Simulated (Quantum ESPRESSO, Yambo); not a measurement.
# GeS (Pnma): Bethe-Salpeter spectra with Yambo, part 2 of 2

Aim: the absorption spectrum of GeS (Pnma) with electron-hole interaction, and what each part of the kernel does.

Quantum ESPRESSO 7.5 and Yambo 5.3.0; PBE and many-body steps on it, plane waves. Known limits of the many-body steps: not at the basis limit; no spin-orbit coupling; coarse k mesh; bindings not settled in the k mesh.

So far. Step 21 (Empty states on the mesh, 4×8×8 mesh, 94 bands): On this mesh the gap is 1.130 eV. Step 23 (k mesh (4×8×8)): The lowest state lies at 1.529 eV, 0.082 eV under the direct gap.

### Step 23. k mesh (4×8×8) (continued)

Field along x; broadening 0.1 eV; transition window only. Limits: finite bands, cutoff and mesh; no spin-orbit coupling; exciton not shown settled in the k mesh. Table of ε₂ by photon energy; read off at these points:

| photon energy (eV) | BSE | no electron-hole interaction |
| --- | --- | --- |
| 0.00 | 0.129 | 0.110 |
| 0.15 | 0.145 | 0.123 |
| 0.30 | 0.165 | 0.138 |
| 0.40 | 0.180 | 0.150 |
| 0.55 | 0.208 | 0.171 |
| 0.70 | 0.243 | 0.196 |
| 0.85 | 0.289 | 0.229 |
| 0.95 | 0.328 | 0.256 |
| 1.10 | 0.405 | 0.308 |
| 1.25 | 0.516 | 0.379 |
| 1.40 | 0.688 | 0.483 |
| 1.50 | 0.864 | 0.581 |
| 1.65 | 1.32 | 0.810 |
| 1.80 | 2.43 | 1.26 |
| 1.95 | 6.41 | 2.41 |
| 2.05 | 11.7 | 4.59 |
| 2.15 | 16.1 | 8.00 |
| 2.20 | 15.2 | 10.4 |
| 2.35 | 13.0 | 13.8 |
| 2.50 | 15.4 | 11.1 |
| 2.60 | 18.0 | 13.1 |
| 2.75 | 14.0 | 15.1 |
| 2.90 | 14.0 | 11.6 |
| 3.00 | 15.3 | 12.3 |
| 3.05 | 14.8 | 13.5 |
| 3.15 | 14.0 | 14.9 |
| 3.30 | 10.3 | 14.8 |
| 3.45 | 8.09 | 10.6 |
| 3.60 | 8.57 | 9.69 |
| 3.70 | 8.31 | 9.46 |
| 3.85 | 7.81 | 9.52 |
| 4.00 | 6.92 | 7.97 |

The window of bands is narrower than in the first exciton run, so this row is not like for like with it.

The program warns that the window of bands cuts a degenerate level, which breaks the symmetry of states and spectrum.

### Step 24. Triplet (no exchange term)

File bse16.in:

```
optics
bss
bse
em1s
dipoles
rim_cut
RandQpts= 1000000
RandGvec= 1 RL
Chimod= "HARTREE"
BSKmod= "SEX"
BSEmod= "resonant"
BSSmod= "d"
BSENGexx= 1 RL
BSENGBlk= 4 Ry
% BSEQptR
 1 | 1 |
%
% BSEBands
 54 | 60 |
%
% BEnRange
 0 | 4 | eV
%
% BDmRange
 0.1 | 0.1 | eV
%
BEnSteps= 81
% BLongDir
 1 | 0 | 0 |
%
% BndsRnXs
 37 | 94 |
%
NGsBlkXs= 4 Ry
% LongDrXs
 1 | 1 | 1 |
%
% KfnQP_E
 0.481 | 1.0 | 1.0 |
%
WRbsWF
FFTGvecs= 52 Ry
```

Launch:

```bash
> OMP_NUM_THREADS=2 mpirun -n 4 yambo -F bse16.in -J bse16,bse15_W -C bse16 > bse16.log
```

The lowest triplet lies at 1.525 eV; without spin-orbit coupling triplets are dark, so no spectrum is read.

The program warns that the window of bands cuts a degenerate level, which breaks the symmetry of states and spectrum.

### Step 25. Spectrum in a wider window

File bse17.in:

```
optics
bss
bse
em1s
dipoles
rim_cut
RandQpts= 1000000
RandGvec= 1 RL
Chimod= "HARTREE"
BSKmod= "SEX"
BSEmod= "resonant"
BSSmod= "h"
BSENGexx= 20 Ry
BSENGBlk= 4 Ry
% BSEQptR
 1 | 1 |
%
% BSEBands
 49 | 64 |
%
% BEnRange
 0 | 7 | eV
%
% BDmRange
 0.1 | 0.1 | eV
%
BEnSteps= 141
% BLongDir
 1 | 0 | 0 |
%
% BndsRnXs
 37 | 94 |
%
NGsBlkXs= 4 Ry
% LongDrXs
 1 | 1 | 1 |
%
% KfnQP_E
 0.481 | 1.0 | 1.0 |
%
BSHayTrs= -0.02
FFTGvecs= 52 Ry
```

Launch:

```bash
> OMP_NUM_THREADS=2 mpirun -n 4 yambo -F bse17.in -J bse17,bse15_W -C bse17 > bse17.log
```

This step gave:

- transitions in the window: 16384
- direct gap of the transition levels: 1.611 eV

### Step 26. The runs together

| run | mesh | transitions | broadening (eV) | direct gap (eV) | lowest state (eV) | binding (eV) | mesh cell's term (eV) | tallest peak (eV) | height |
| --- | --- | --- | --- | --- | --- | --- | --- | --- | --- |
| excitons | 1×4×4 | 256 | 0.1 | 1.611 | 1.471 | 0.141 | 0.183 | 2.25 | 68.2 |
| triplet (no exchange term) | 1×4×4 | 256 | 0.1 | 1.611 | 1.437 | 0.175 | 0.183 | - | - |
| k mesh (2×4×4) | 2×4×4 | 512 | 0.1 | 1.611 | 1.465 | 0.147 | 0.180 | 2.25 | 35.8 |
| triplet (no exchange term) | 2×4×4 | 512 | 0.1 | 1.611 | 1.450 | 0.162 | 0.180 | - | - |
| k mesh (2×6×6) | 2×6×6 | 1152 | 0.1 | 1.611 | 1.497 | 0.114 | 0.132 | 2.20 | 32.8 |
| triplet (no exchange term) | 2×6×6 | 1152 | 0.1 | 1.611 | 1.487 | 0.124 | 0.132 | - | - |
| k mesh (4×8×6) | 4×8×6 | 3072 | 0.1 | 1.611 | 1.523 | 0.088 | 0.103 | 2.55 | 18.9 |
| triplet (no exchange term) | 4×8×6 | 3072 | 0.1 | 1.611 | 1.519 | 0.093 | 0.103 | - | - |
| k mesh (4×8×8) | 4×8×8 | 3072 | 0.1 | 1.611 | 1.529 | 0.082 | 0.093 | 2.60 | 18.0 |
| triplet (no exchange term) | 4×8×8 | 3072 | 0.1 | 1.611 | 1.525 | 0.086 | 0.093 | - | - |
| spectrum in a wider window | 4×8×8 | 16384 | 0.1 | 1.611 | - | - | - | 2.60 | 21.1 |

### Step 27. Results

| Property | Result |
| --- | --- |
| excitons | lowest state 1.471 eV (not settled in the k mesh) |
| triplet (no exchange term) | lowest state 1.437 eV (not settled in the k mesh) |
| k mesh (2×4×4) | lowest state 1.465 eV (not settled in the k mesh) |
| triplet (no exchange term) | lowest state 1.450 eV (not settled in the k mesh) |
| k mesh (2×6×6) | lowest state 1.497 eV (not settled in the k mesh) |
| triplet (no exchange term) | lowest state 1.487 eV (not settled in the k mesh) |
| k mesh (4×8×6) | lowest state 1.523 eV (not settled in the k mesh) |
| triplet (no exchange term) | lowest state 1.519 eV (not settled in the k mesh) |
| k mesh (4×8×8) | lowest state 1.529 eV (not settled in the k mesh) |
| triplet (no exchange term) | lowest state 1.525 eV (not settled in the k mesh) |

What this shows: On the 1×4×4 mesh the lowest exciton lies at 1.471 eV, 0.141 eV below the direct gap; one cell of the mesh carries a screened Coulomb term of 0.18 eV by a cubic estimate, rough for this lattice, so this binding is not shown settled. That state is dark or weak; the first strong one lies at 1.952 eV. Bindings below are those of the lowest state. Triplet (no exchange term), against «excitons (1×4×4)»: the lowest state moves by −0.034 eV (keys changed: BSENGexx). Triplets are dark. k mesh (2×4×4), against «excitons (1×4×4)»: the lowest state stays within 0.01 eV. Triplet (no exchange term), against «k mesh (2×4×4)»: the lowest state moves by −0.015 eV (keys changed: BSENGexx). Triplets are dark. k mesh (2×6×6), against «k mesh (2×4×4)»: the lowest state moves by +0.032 eV. Triplet (no exchange term), against «k mesh (2×6×6)»: the lowest state moves by −0.010 eV (keys changed: BSENGexx). Triplets are dark. k mesh (4×8×6), against «k mesh (2×6×6)»: the lowest state moves by +0.026 eV. Triplet (no exchange term), against «k mesh (4×8×6)»: the lowest state stays within 0.01 eV (keys changed: BSENGexx). Triplets are dark. k mesh (4×8×8), against «k mesh (4×8×6)»: the lowest state moves by +0.006 eV (keys changed: BSEBands, the mesh and the band window). Triplet (no exchange term), against «k mesh (4×8×8)»: the lowest state stays within 0.01 eV (keys changed: BSENGexx). Triplets are dark. A rigid shift treats all transitions alike. In the G0W0 table the openings from the upper filled bands to the empty bands at the same k run from +0.45 to +0.60 eV (median +0.53), where the shift is +0.48 eV, so peaks stand off by such differences. Lines within a few meV of each other can be one level split by numerical noise, or distinct levels. Screening is static and electronic alone, and only transitions inside the band window count. The 1×4×4 mesh is coarse for this cell, which bears on the long-range parts of exchange and screening. The many-body steps are scalar-relativistic: spin-orbit coupling is not in them.

[Paths, hosts, dates, memory and timing lines, banners, echoed tables and standing remarks are left out of the program output.]

[Logs are printed without paths, hosts, clocks, repeated set-up lines and the standing remarks that a program may print on its own settings, such as how far it seeks lower states.]

[Runs of the session that timed out or met a known fault of the program may be left out.]

[Hosts, paths, dates, database ids (printed as entryN), source tags and the programs' standing remarks are cut or masked in the printed files.]
